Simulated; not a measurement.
**Hyperfine shifts in LiNiPO4 from spin-polarised DFT**

How far does Ni shift the 7Li, 31P and 17O resonances of LiNiPO4 at 320 K?

Method: DFT, PBEsol+U, plane-wave PAW, default files (PAW set soft_2), collinear spin, scalar-relativistic.

### 1. The structure

Symmetry: P2_12_12_1, No. 19, orthorhombic system. The conventional cell has a = 4.732 Å, b = 5.927 Å, c = 10.144 Å, α = 90.00°, β = 90.00°, γ = 90.00°. Ni has 6 O at 2.06 to 2.16 Å nearest. P has 4 O at 1.54 to 1.57 Å nearest. Nearest to O lie 1 P at 1.55 Å and 1 Ni at 2.06 Å and 2 Li at 2.11 to 2.12 Å. Nearest to O lie 1 P at 1.54 Å and 1 Ni at 2.11 Å and 2 Li at 2.16 to 2.17 Å. Nearest to O lie 1 P at 1.57 Å and 2 Ni at 2.08 to 2.15 Å and 1 Li at 2.16 Å. Nearest to O lie 1 P at 1.57 Å and 2 Ni at 2.08 to 2.16 Å and 1 Li at 2.16 Å. Farther neighbours and most contacts between anions are not listed.

The cell is a computed entry of the Materials Project; it need not be the form that is stable at ambient conditions. The atoms were relaxed beforehand at this level of theory at fixed cell, with all moments parallel.

### 2. All moments parallel

The hyperfine field is read from the state with all Ni moments parallel, which stands for the saturated paramagnet. A Hubbard U holds the open shell closer to the ion than the plain functional does, which changes how much spin reaches the ligands.

input.yaml reads:

```yaml
crystal:
  lattice:
    - [4.732146001, 0.0, 0.0]
    - [0.0, 10.1438100011, 0.0]
    - [-0.0002824459, 0.0, 5.9266719964]
  atoms:
    - { symbol: Ni, position: [0.2640664018, 0.4747403314, 0.9998001431], spin: 2.0 }
    - { symbol: Ni, position: [0.7359335982, 0.9747403314, 0.0001998569], spin: 2.0 }
    - { symbol: Ni, position: [0.2359290585, 0.0252547618, 0.499790085], spin: 2.0 }
    - { symbol: Ni, position: [0.7640709415, 0.5252547618, 0.500209915], spin: 2.0 }
    - { symbol: P, position: [0.1710246089, 0.1547524437, 0.9997974388] }
    - { symbol: P, position: [0.3289736207, 0.34524369, 0.4998167983] }
    - { symbol: P, position: [0.8289753911, 0.6547524437, 0.0002025612] }
    - { symbol: P, position: [0.6710263793, 0.84524369, 0.5001832017] }
    - { symbol: O, position: [0.4469635928, 0.2023462211, 0.4999940069] }
    - { symbol: O, position: [0.0530346252, 0.297648289, 0.9999746328] }
    - { symbol: O, position: [0.5530364072, 0.7023462211, 0.5000059931] }
    - { symbol: O, position: [0.9469653748, 0.797648289, 2.53672e-05] }
    - { symbol: O, position: [0.4953137596, 0.1492918778, 0.9998354059] }
    - { symbol: O, position: [0.0046813229, 0.3507035704, 0.4998499495] }
    - { symbol: O, position: [0.5046862404, 0.6492918778, 0.0001645941] }
    - { symbol: O, position: [0.9953186771, 0.8507035704, 0.5001500505] }
    - { symbol: O, position: [0.0292558916, 0.0834643325, 0.2068157327] }
    - { symbol: O, position: [0.4707483407, 0.4165315838, 0.7068447128] }
    - { symbol: O, position: [0.9707441084, 0.5834643325, 0.7931842673] }
    - { symbol: O, position: [0.5292516593, 0.9165315838, 0.2931552872] }
    - { symbol: O, position: [0.0290670533, 0.0835864929, 0.7927794573] }
    - { symbol: O, position: [0.4709266916, 0.4164085802, 0.2928036073] }
    - { symbol: O, position: [0.9709329467, 0.5835864929, 0.2072205427] }
    - { symbol: O, position: [0.5290733084, 0.9164085802, 0.7071963927] }
    - { symbol: Li, position: [0.7493608889, 0.2495569195, 0.7500296378] }
    - { symbol: Li, position: [0.7506303022, 0.250435906, 0.2500258741] }
    - { symbol: Li, position: [0.2506391111, 0.7495569195, 0.2499703622] }
    - { symbol: Li, position: [0.2493696978, 0.750435906, 0.7499741259] }
magnetization:
  spin_polarized: true
kpoints:
  mp_grid: { grid: [5, 3, 4] }
scf:
  lower_state_search: "off"
  occupations: { method: fermi_dirac, width: 0.02 }
hamiltonian:
  xc: pbesol
  hubbard: [{ species: Ni, l: d, u_eff: 5 }]
output:
  efg:
    contact_densities: true
    quadrupole_moments_barn: { Ni: 0.162, O: -0.02558, Li: -0.0401 }
  forces: false
  write_density: true
  write_potential: true
  elf: true
  volumetric_format: npy
```

Launch:

```sh
dft run input.yaml --threads 8 --pin off --max-ram 16384MiB --backend cpu --events-out ev --progress --plain --runs-dir out
```

Numbers of over 12 decimals in the logs are rounded to 6 here.

The program printed:

```text
[a pick of lines, long numbers rounded; other set-up, energy and force rows are left out]
Functional definition: PBEsol
Crystal: 28 atoms, lattice volume = 284.492 Å³
Basis set: ecut = 420 eV, 5541 PW (Γ)
Symmetry: 2 space group operations
Magnetic group: BNS 4.7 (UNI 14), of the structure as read, at distance tolerance 6.6e-5 Å
k-points: 22 of 60 (time reversal used)
Functional: x = pbesol(κ = 0.804, μ = 0.123457), c = pbesol(β = 0.046)
SCF iter   1: F=—  HF=-36021.392503 eV  |F-HF|=—  |Δ(HF+E_count)|=         —  Δρ=2.85e-1 (↑7.78e-2 ↓2.85e-1)  dr2=3.05e2  dr2_m=3.00e1  M=1.911 μB ∫|m|=1.932 μB  β_m=0.30  ethr=3.10e-3  ⟨swp⟩=6.4  Hψ=24919  notcnv=0  defer=442
preconditioner: auto → Kerker (q_TF=auto, 2.573 Å⁻¹)  [metal: Δε(μ)=0.003 eV  Ē_g=16.411 eV  σ=0.020 eV  W_gap=0.04  n_scr=78 (ndim 8)  ℏωp=27.8 eV  f_vac=0.002  D(μ)=30.12/eV (n_scr^D=400)]
SCF iter   2: F=—  HF=-35972.458981 eV  |F-HF|=—  |Δ(HF+E_count)|=    4.89e1  Δρ=5.67e-2 (↑4.77e-2 ↓5.67e-2)  dr2=1.86e1  dr2_m=2.89e0  M=8.000 μB ∫|m|=8.053 μB  β_m=0.30  ethr=3.10e-3  ⟨swp⟩=3.9  Hψ=14088  notcnv=0  defer=995
preconditioner: auto → Resta (q_TF=auto, 2.573 Å⁻¹)  ε∞=4.3  [insulator: Δε(μ)=0.283 eV  Ē_g=15.272 eV  σ=0.020 eV  W_gap=1.00  n_scr=78 (ndim 8)  ℏωp=27.8 eV  f_vac=0.002  D(μ)=0.01/eV (n_scr^D=0)  ε∞_Penn≈4.3]
SCF iter   3: F=—  HF=-35969.975302 eV  |F-HF|=—  |Δ(HF+E_count)|=    2.48e0  Δρ=4.29e-2 (↑2.97e-2 ↓4.29e-2)  dr2=7.43e0  dr2_m=1.66e0  M=8.000 μB ∫|m|=8.097 μB  β_m=0.30  ethr=3.10e-3  ⟨swp⟩=2.4  Hψ=9745  notcnv=0  defer=1116
SCF iter   4: F=—  HF=-35970.667304 eV  |F-HF|=—  |Δ(HF+E_count)|=   6.92e-1  Δρ=3.01e-2 (↑2.01e-2 ↓3.01e-2)  dr2=2.94e0  dr2_m=5.44e-1  M=8.000 μB ∫|m|=8.132 μB  β_m=0.61  ethr=3.10e-3  ⟨swp⟩=2.3  Hψ=7102  notcnv=0  defer=1124
SCF iter   5: F=—  HF=-35974.241239 eV  |F-HF|=—  |Δ(HF+E_count)|=    3.57e0  Δρ=9.14e-3 (↑9.14e-3 ↓7.07e-3)  dr2=2.61e-1  dr2_m=4.64e-2  M=8.000 μB ∫|m|=8.168 μB  β_m=0.67  ethr=1.47e-3  ⟨swp⟩=3.2  Hψ=9935  notcnv=0  defer=1124
SCF iter   6: F=—  HF=-35974.505741 eV  |F-HF|=—  |Δ(HF+E_count)|=   2.65e-1  Δρ=1.54e-2 (↑6.49e-3 ↓1.54e-2)  dr2=8.36e-1  dr2_m=6.51e-2  M=8.000 μB ∫|m|=8.181 μB  β_m=0.67  ethr=1.31e-4  ⟨swp⟩=3.6  Hψ=11658  notcnv=0  defer=1119
SCF iter   7: F=—  HF=-35974.394968 eV  |F-HF|=—  |Δ(HF+E_count)|=   1.11e-1  Δρ=3.52e-3 (↑1.01e-3 ↓3.52e-3)  dr2=4.19e-2  dr2_m=7.51e-3  M=8.000 μB ∫|m|=8.158 μB  β_m=0.81  ethr=1.31e-4  ⟨swp⟩=3.0  Hψ=9834  notcnv=0  defer=1119
SCF iter   8: F=—  HF=-35974.395358 eV  |F-HF|=—  |Δ(HF+E_count)|=   3.90e-4  Δρ=7.42e-4 (↑4.85e-4 ↓7.42e-4)  dr2=2.23e-3  dr2_m=1.83e-4  M=8.000 μB ∫|m|=8.143 μB  β_m=0.91  ethr=2.09e-5  ⟨swp⟩=2.4  Hψ=9070  notcnv=0  defer=1121
SCF iter   9: F=—  HF=-35974.396946 eV  |F-HF|=—  |Δ(HF+E_count)|=   1.59e-3  Δρ=7.46e-4 (↑4.54e-4 ↓7.46e-4)  dr2=2.47e-3  dr2_m=1.91e-4  M=8.000 μB ∫|m|=8.140 μB  β_m=0.78  ethr=1.12e-6  ⟨swp⟩=2.3  Hψ=8367  notcnv=0  defer=1121
SCF iter  10: F=—  HF=-35974.396592 eV  |F-HF|=—  |Δ(HF+E_count)|=   3.54e-4  Δρ=3.08e-4 (↑7.29e-5 ↓3.08e-4)  dr2=1.75e-4  dr2_m=7.12e-5  M=8.000 μB ∫|m|=8.140 μB  β_m=0.89  ethr=1.12e-6  ⟨swp⟩=2.0  Hψ=8104  notcnv=0  defer=1121
SCF iter  11: F=—  HF=-35974.396705 eV  |F-HF|=—  |Δ(HF+E_count)|=   1.13e-4  Δρ=7.90e-5 (↑4.90e-5 ↓7.90e-5)  dr2=1.95e-5  dr2_m=2.79e-6  M=8.000 μB ∫|m|=8.141 μB  β_m=0.93  ethr=8.76e-8  ⟨swp⟩=2.0  Hψ=9120  notcnv=0  defer=1121
SCF iter  12: F=—  HF=-35974.396878 eV  |F-HF|=—  |Δ(HF+E_count)|=   1.73e-4  Δρ=4.77e-5 (↑3.44e-5 ↓4.77e-5)  dr2=1.16e-5  dr2_m=6.51e-7  M=8.000 μB ∫|m|=8.141 μB  β_m=0.92  ethr=9.74e-9  ⟨swp⟩=2.0  Hψ=8680  notcnv=0  defer=1121
SCF iter  13: F=—  HF=-35974.396882 eV  |F-HF|=—  |Δ(HF+E_count)|=   4.20e-6  Δρ=2.73e-5 (↑1.26e-5 ↓2.73e-5)  dr2=1.70e-6  dr2_m=3.83e-7  M=8.000 μB ∫|m|=8.141 μB  β_m=0.96  ethr=5.82e-9  ⟨swp⟩=2.0  Hψ=8201  notcnv=0  defer=1121
SCF iter  14: F=—  HF=-35974.396890 eV  |F-HF|=—  |Δ(HF+E_count)|=   7.80e-6  Δρ=2.34e-5 (↑1.59e-5 ↓2.34e-5)  dr2=2.14e-6  dr2_m=1.96e-7  M=8.000 μB ∫|m|=8.141 μB  β_m=0.98  ethr=8.51e-10  ⟨swp⟩=2.2  Hψ=9041  notcnv=0  defer=1121
SCF iter  15: F=—  HF=-35974.396893 eV  |F-HF|=—  |Δ(HF+E_count)|=   3.51e-6  Δρ=2.04e-5 (↑1.50e-5 ↓2.04e-5)  dr2=1.61e-6  dr2_m=1.06e-7  M=8.000 μB ∫|m|=8.141 μB  β_m=0.98  ethr=8.51e-10  ⟨swp⟩=2.2  Hψ=9082  notcnv=0  defer=1121
SCF iter  16: F=—  HF=-35974.396896 eV  |F-HF|=—  |Δ(HF+E_count)|=   2.14e-6  Δρ=1.56e-5 (↑9.58e-6 ↓1.56e-5)  dr2=9.91e-7  dr2_m=5.02e-8  M=8.000 μB ∫|m|=8.141 μB  β_m=0.95  ethr=8.04e-10  ⟨swp⟩=2.0  Hψ=9105  notcnv=0  defer=1121
SCF iter  17: F=—  HF=-35974.396896 eV  |F-HF|=—  |Δ(HF+E_count)|=   6.24e-7  Δρ=5.95e-6 (↑4.14e-6 ↓5.95e-6)  dr2=1.69e-7  dr2_m=8.37e-9  M=8.000 μB ∫|m|=8.141 μB  β_m=0.95  ethr=4.96e-10  ⟨swp⟩=2.0  Hψ=8999  notcnv=0  defer=1121
SCF iter  18: F=—  HF=-35974.396897 eV  |F-HF|=—  |Δ(HF+E_count)|=   2.60e-7  Δρ=6.61e-6 (↑4.97e-6 ↓6.61e-6)  dr2=2.12e-7  dr2_m=4.19e-9  M=8.000 μB ∫|m|=8.141 μB  β_m=0.77  ethr=5.00e-11  ⟨swp⟩=15.3  Hψ=32784  notcnv=0
SCF iter  19: F=-35974.396896 eV  HF=-35974.396897 eV  |F-HF|=9.20e-9  |Δ(HF+E_count)|=   9.47e-9  Δρ=1.76e-6 (↑1.32e-6 ↓1.76e-6)  dr2=2.12e-8  dr2_m=3.85e-10  M=8.000 μB ∫|m|=8.141 μB  ethr=5.00e-11  ⟨swp⟩=1.2  Hψ=15236  notcnv=0
[...]
electrostatic potential = -621.548631 V   contact ρ = 2142.540198 e/Å³   contact ρ_s (e/Å³): all electrons +0.498972, valence +0.554238
  atom  11  O  V_zz =    +8.839577   η = 0.4383   by run symmetry: allowed   C_q = -5.4675 MHz
            electrostatic potential = -621.548583 V   contact ρ = 2142.540322 e/Å³   contact ρ_s (e/Å³): all electrons +0.498964, valence +0.554230
  atom  12  O  V_zz =    +8.839177   η = 0.4383   by run symmetry: allowed   C_q = -5.4672 MHz
            electrostatic potential = -621.548631 V   contact ρ = 2142.540198 e/Å³   contact ρ_s (e/Å³): all electrons +0.498972, valence +0.554238
  atom  13  O  V_zz =    +8.895216   η = 0.3763   by run symmetry: allowed   C_q = -5.5019 MHz
            electrostatic potential = -621.387453 V   contact ρ = 2142.597688 e/Å³   contact ρ_s (e/Å³): all electrons +0.428239, valence +0.472340
  atom  14  O  V_zz =    +8.895550   η = 0.3763   by run symmetry: allowed   C_q = -5.5021 MHz
            electrostatic potential = -621.387399 V   contact ρ = 2142.597915 e/Å³   contact ρ_s (e/Å³): all electrons +0.428241, valence +0.472344
  atom  15  O  V_zz =    +8.895216   η = 0.3763   by run symmetry: allowed   C_q = -5.5019 MHz
            electrostatic potential = -621.387453 V   contact ρ = 2142.597688 e/Å³   contact ρ_s (e/Å³): all electrons +0.428239, valence +0.472340
  atom  16  O  V_zz =    +8.895550   η = 0.3763   by run symmetry: allowed   C_q = -5.5021 MHz
            electrostatic potential = -621.387399 V   contact ρ = 2142.597915 e/Å³   contact ρ_s (e/Å³): all electrons +0.428241, valence +0.472344
  atom  17  O  V_zz =    +8.023675   η = 0.7361   by run symmetry: allowed   C_q = -4.9628 MHz
            electrostatic potential = -621.294312 V   contact ρ = 2142.810346 e/Å³   contact ρ_s (e/Å³): all electrons +0.801807, valence +0.901047
  atom  18  O  V_zz =    +8.023718   η = 0.7359   by run symmetry: allowed   C_q = -4.9628 MHz
            electrostatic potential = -621.294399 V   contact ρ = 2142.810810 e/Å³   contact ρ_s (e/Å³): all electrons +0.801763, valence +0.901008
  atom  19  O  V_zz =    +8.023675   η = 0.7361   by run symmetry: allowed   C_q = -4.9628 MHz
            electrostatic potential = -621.294312 V   contact ρ = 2142.810346 e/Å³   contact ρ_s (e/Å³): all electrons +0.801807, valence +0.901047
  atom  20  O  V_zz =    +8.023718   η = 0.7359   by run symmetry: allowed   C_q = -4.9628 MHz
            electrostatic potential = -621.294399 V   contact ρ = 2142.810810 e/Å³   contact ρ_s (e/Å³): all electrons +0.801763, valence +0.901008
  atom  21  O  V_zz =    +8.022031   η = 0.7331   by run symmetry: allowed   C_q = -4.9618 MHz
            electrostatic potential = -621.295246 V   contact ρ = 2142.814424 e/Å³   contact ρ_s (e/Å³): all electrons +0.798792, valence +0.897781
  atom  22  O  V_zz =    +8.022609   η = 0.7332   by run symmetry: allowed   C_q = -4.9622 MHz
            electrostatic potential = -621.295072 V   contact ρ = 2142.814323 e/Å³   contact ρ_s (e/Å³): all electrons +0.798804, valence +0.897783
  atom  23  O  V_zz =    +8.022031   η = 0.7331   by run symmetry: allowed   C_q = -4.9618 MHz
            electrostatic potential = -621.295246 V   contact ρ = 2142.814424 e/Å³   contact ρ_s (e/Å³): all electrons +0.798792, valence +0.897781
  atom  24  O  V_zz =    +8.022609   η = 0.7332   by run symmetry: allowed   C_q = -4.9622 MHz
            electrostatic potential = -621.295072 V   contact ρ = 2142.814323 e/Å³   contact ρ_s (e/Å³): all electrons +0.798804, valence +0.897783
  atom  25  Li V_zz =    -0.067725   η = 0.1578   by run symmetry: allowed   C_q = +0.0657 MHz
            electrostatic potential = -169.770694 V   contact ρ = 92.897541 e/Å³   contact ρ_s (e/Å³): all electrons -0.002239, valence -0.002204
  atom  26  Li V_zz =    -0.067673   η = 0.1588   by run symmetry: allowed   C_q = +0.0656 MHz
            electrostatic potential = -169.770252 V   contact ρ = 92.897458 e/Å³   contact ρ_s (e/Å³): all electrons -0.002239, valence -0.002204
  atom  27  Li V_zz =    -0.067725   η = 0.1578   by run symmetry: allowed   C_q = +0.0657 MHz
            electrostatic potential = -169.770694 V   contact ρ = 92.897541 e/Å³   contact ρ_s (e/Å³): all electrons -0.002239, valence -0.002204
  atom  28  Li V_zz =    -0.067673   η = 0.1588   by run symmetry: allowed   C_q = +0.0656 MHz
            electrostatic potential = -169.770252 V   contact ρ = 92.897458 e/Å³   contact ρ_s (e/Å³): all electrons -0.002239, valence -0.002204
--- Band table (eV; the first three rows and the last of 44) ---
  k-point 0 ↑: bands = ["-97.2936", "-97.2936", "-97.2935", "-97.2935", "-57.8948", "-57.8948", "-57.8943", "-57.8943", "-57.8053", "-57.8053", "-57.8052", "-57.8052", "-57.7130", "-57.7130", "-57.7126", "-57.7126", "-36.2577", "-36.2576", "-36.2460", "-36.2460", "-14.6081", "-14.3994", "-14.3146", "-14.1779", "-11.9395", "-11.9117", "-11.8769", "-11.8431", "-11.8136", "-11.7959", "-11.7671", "-11.7098", "-11.6625",  [...]
  k-point 1 ↑: bands = ["-97.2936", "-97.2936", "-97.2935", "-97.2935", "-57.8947", "-57.8947", "-57.8943", "-57.8943", "-57.8053", "-57.8053", "-57.8052", "-57.8052", "-57.7129", "-57.7129", "-57.7127", "-57.7127", "-36.2560", "-36.2559", "-36.2477", "-36.2477", "-14.5479", "-14.3792", "-14.3184", "-14.2434", "-11.9506", "-11.9263", "-11.8705", "-11.8671", "-11.8298", "-11.8219", "-11.7815", "-11.6800", "-11.6655",  [...]
  k-point 2 ↑: bands = ["-97.2936", "-97.2936", "-97.2935", "-97.2935", "-57.8946", "-57.8946", "-57.8945", "-57.8945", "-57.8053", "-57.8053", "-57.8052", "-57.8052", "-57.7128", "-57.7128", "-57.7128", "-57.7128", "-36.2520", "-36.2520", "-36.2517", "-36.2517", "-14.3983", "-14.3982", "-14.3406", "-14.3404", "-11.9526", "-11.9526", "-11.8804", "-11.8803", "-11.8461", "-11.8460", "-11.7259", "-11.7259", "-11.6381",  [...]
  k-point 21 ↓: bands = ["-95.0995", "-95.0995", "-95.0994", "-95.0994", "-55.6859", "-55.6859", "-55.6857", "-55.6857", "-55.6637", "-55.6637", "-55.6636", "-55.6636", "-55.6290", "-55.6290", "-55.6289", "-55.6289", "-36.2562", "-36.2562", "-36.2479", "-36.2479", "-14.3081", "-14.2797", "-14.0893", "-14.0768", "-12.0323", "-12.0205", "-11.9627", "-11.9581", "-11.7048", "-11.6837", "-11.6309", "-11.5992", "-11.5392", [...]
Occupation matrices written to <dir>
[key lines of the parts left out:]
SCF converged after 19 iterations
Magnetization: 8.0000 μB (104.0000 up, 96.0000 down)
Free energy (F): -35974.396896 eV
Fermi energy:    7.733543 eV
```

Elapsed: 78 s, on 8 threads of Arm Neoverse V1, shared host; peak memory 2.6 GiB.

The cell holds 8.00 μB on 4 Ni, so S = 1.00. The contact field is B = (2μ₀/3) μB ρ_s, 7.769 T for 1 e/Å³, and A_iso = γB/(2πS) sums over all ions. The valence part leaves out the polarisation of the shells that the files keep in the core (H has none; for Li and Na most or all inner electrons count as valence):

```tsv
site	atom	atoms in cell	links to Ni	field (T)	valence part (T)	A_iso (MHz)
Li	25	4	6 Ni through links of 94° (4) and 114 to 122° (4)	-0.0174	-0.0171	-0.288
P	5	4	5 Ni through links of 94° (2) and 125 to 130° (4)	0.965	0.953	16.7
O(1)	9	4	bonded to 1 Ni at 2.06 Å	3.88	4.31	-22.4
O(2)	13	4	bonded to 1 Ni at 2.11 Å	3.33	3.67	-19.2
O(3)	17	8	bonded to 2 Ni at 2.08 to 2.15 Å	6.23	7.00	-36.0
```

Spin density in the ab plane at fractional z = 0.000, with atoms of Ni and P and O within 0.2 Å of it.

Values in e/Å³, 24 rows by 14 columns, each cell a mean:
```
0.0 0.0 0.0 0.0 0.0 0.0 0.0 0.0 0.0 1.5 5.5 2.4 0.1 0.0
0.0 0.0 0.0 0.0 0.0 0.0 0.0 0.0 0.0 0.2 1.1 1.2 0.2 0.0
0.0 0.0 0.0 0.0 0.0 0.0 0.0 0.0 0.0 0.0 0.0 0.1 0.0 0.0
0.0 0.0 0.0 0.0 0.0 0.0 0.0 0.0 0.0 0.0 0.0 0.0 0.0 0.1
0.0 0.0 0.0 0.0 0.0 0.0 0.0 0.0 0.0 0.0 0.0 0.0 0.1 0.1
0.0 0.0 0.0 0.0 0.0 0.0 0.0 0.0 0.0 0.0 0.0 0.0 0.0 0.0
0.0 0.0 0.0 0.0 0.0 0.0 0.0 0.0 0.0 0.0 0.0 0.0 0.0 0.0
0.0 0.0 0.0 0.0 0.0 0.0 0.0 0.0 0.0 0.0 0.0 0.0 0.0 0.0
0.0 0.0 0.0 0.0 0.0 0.0 0.1 0.1 0.0 0.0 0.0 0.0 0.0 0.0
0.0 0.0 0.0 0.0 0.0 0.0 0.0 0.0 0.0 0.0 0.0 0.0 0.0 0.0
0.0 0.0 0.0 0.0 0.3 0.1 0.0 0.0 0.0 0.0 0.0 0.0 0.0 0.0
0.0 0.0 0.2 1.5 2.3 0.6 0.0 0.0 0.0 0.0 0.0 0.0 0.0 0.0
0.0 0.0 0.5 4.3 3.8 0.5 0.0 0.0 0.0 0.0 0.0 0.0 0.0 0.0
0.0 0.0 0.5 1.6 0.7 0.1 0.0 0.0 0.0 0.0 0.0 0.0 0.0 0.0
0.0 0.0 0.1 0.1 0.0 0.0 0.0 0.0 0.0 0.0 0.0 0.0 0.0 0.0
0.0 0.0 0.0 0.0 0.0 0.0 0.0 0.0 0.0 0.0 0.0 0.0 0.0 0.0
0.0 0.1 0.1 0.0 0.0 0.0 0.0 0.0 0.0 0.0 0.0 0.0 0.0 0.0
0.0 0.0 0.0 0.0 0.0 0.0 0.0 0.0 0.0 0.0 0.0 0.0 0.0 0.0
0.0 0.0 0.0 0.0 0.0 0.0 0.0 0.0 0.0 0.0 0.0 0.0 0.0 0.0
0.0 0.0 0.0 0.0 0.0 0.0 0.0 0.0 0.0 0.0 0.0 0.0 0.0 0.0
0.0 0.0 0.0 0.0 0.0 0.0 0.0 0.1 0.0 0.0 0.0 0.0 0.0 0.0
0.0 0.0 0.0 0.0 0.0 0.0 0.0 0.0 0.0 0.0 0.0 0.0 0.0 0.0
0.0 0.0 0.0 0.0 0.0 0.0 0.0 0.0 0.1 0.2 0.2 0.0 0.0 0.0
0.0 0.0 0.0 0.0 0.0 0.0 0.0 0.0 0.2 1.3 2.2 0.7 0.1 0.0
```
Columns run along a (4.7 Å), rows up along b (10.1 Å). Atoms in or near the plane, at fractional coordinates: Ni at (0.26, 0.47), Ni at (0.74, 0.97), P at (0.17, 0.15), P at (0.83, 0.65), O at (0.05, 0.30), O at (0.95, 0.80), O at (0.50, 0.15), O at (0.50, 0.65).

(Part 1 of 2 ends here.)

[Logs are printed without paths, hosts, clocks, repeated set-up lines and the standing remarks that a program may print on its own settings, such as how far it seeks lower states.]

[Hosts, paths, dates, database ids (printed as entryN), source tags and the programs' standing remarks are cut or masked in the printed files.]
